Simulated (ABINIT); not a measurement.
# BeSe (F-43m): refractive index against wavelength

The refractive index of BeSe (F-43m) below the direct gap (4.70 eV on the mesh) is read from one computed spectrum, n = √(Re ε).

Cell: a, b, c = 3.585, 3.585, 3.585 Å (primitive vectors), 2 atoms.

Method: ABINIT 10.8.3, PBE, independent particles, k-mesh 11×11×11, Lorentzian half width 0.04 eV.

Launch of the response step: `optic optic.abi`. The run took 59 s, its band step included, on 4 threads of Intel(R) Xeon(R) Processor @ 2.70GHz (shared host).

```
wavelength (nm)  photon energy E (eV)       n
           1064                 1.165  2.5699
            850                 1.459  2.5897
            700                 1.771  2.6168
            633                 1.959  2.6363
            532                 2.331  2.6834
            450                 2.755  2.7535
            405                 3.061       ?
```

In the single-oscillator model n² − 1 = E₀E_d/(E₀² − E²), so 1/(n² − 1) = E₀/E_d − E²/(E₀E_d) is linear in E².

Working, on the rows shown:

| x = E² (eV²) | y = 1/(n² − 1) |
| --- | --- |
| 1.35784 | 0.178432 |
| 2.12762 | 0.175237 |
| 3.13716 | 0.171009 |
| 3.83641 | 0.168065 |
| 5.43137 | 0.161274 |
| 7.59115 | 0.151935 |

Means: x̄ = 3.9136, ȳ = 0.16766. Σ(x − x̄)(y − ȳ) = -0.1112, Σ(x − x̄)² = 26.16. Slope = -0.1112 / 26.16 = -0.004252; intercept = ȳ − slope · x̄ = 0.1843. Turned back into n, the line misses the rows shown by at most 0.00069.

Task: What does the fit predict for the withheld row, and how well does it do?

Result: At x = 9.3718 the line gives y = 0.14445, that is 2.8147. The run gave 2.8181, so the extrapolation is off by 0.0034, 1.4 % of the range in the table.

Refitted with all rows, the slope is -0.004287 and the intercept 0.18441. These give E₀ = √(intercept/−slope) = 6.56 eV and E_d = E₀/intercept = 35.6 eV; E₀ is 1.4 times the direct gap. The electronic limit at long wavelengths, without lattice vibrations, is n = √(1 + 1/intercept) = 2.534. The cell comes from an older database entry, whose edges can be off by a per cent or so. Excitons are left out and so are local fields; PBE gaps are as a rule too small. The values come from a sum over the points of one k-mesh and carry its error, which grows as the direct gap shrinks. Spin-orbit coupling is left out.

[Logs are printed without paths, hosts, clocks, repeated set-up lines and the standing remarks that a program may print on its own settings, such as how far it seeks lower states.]
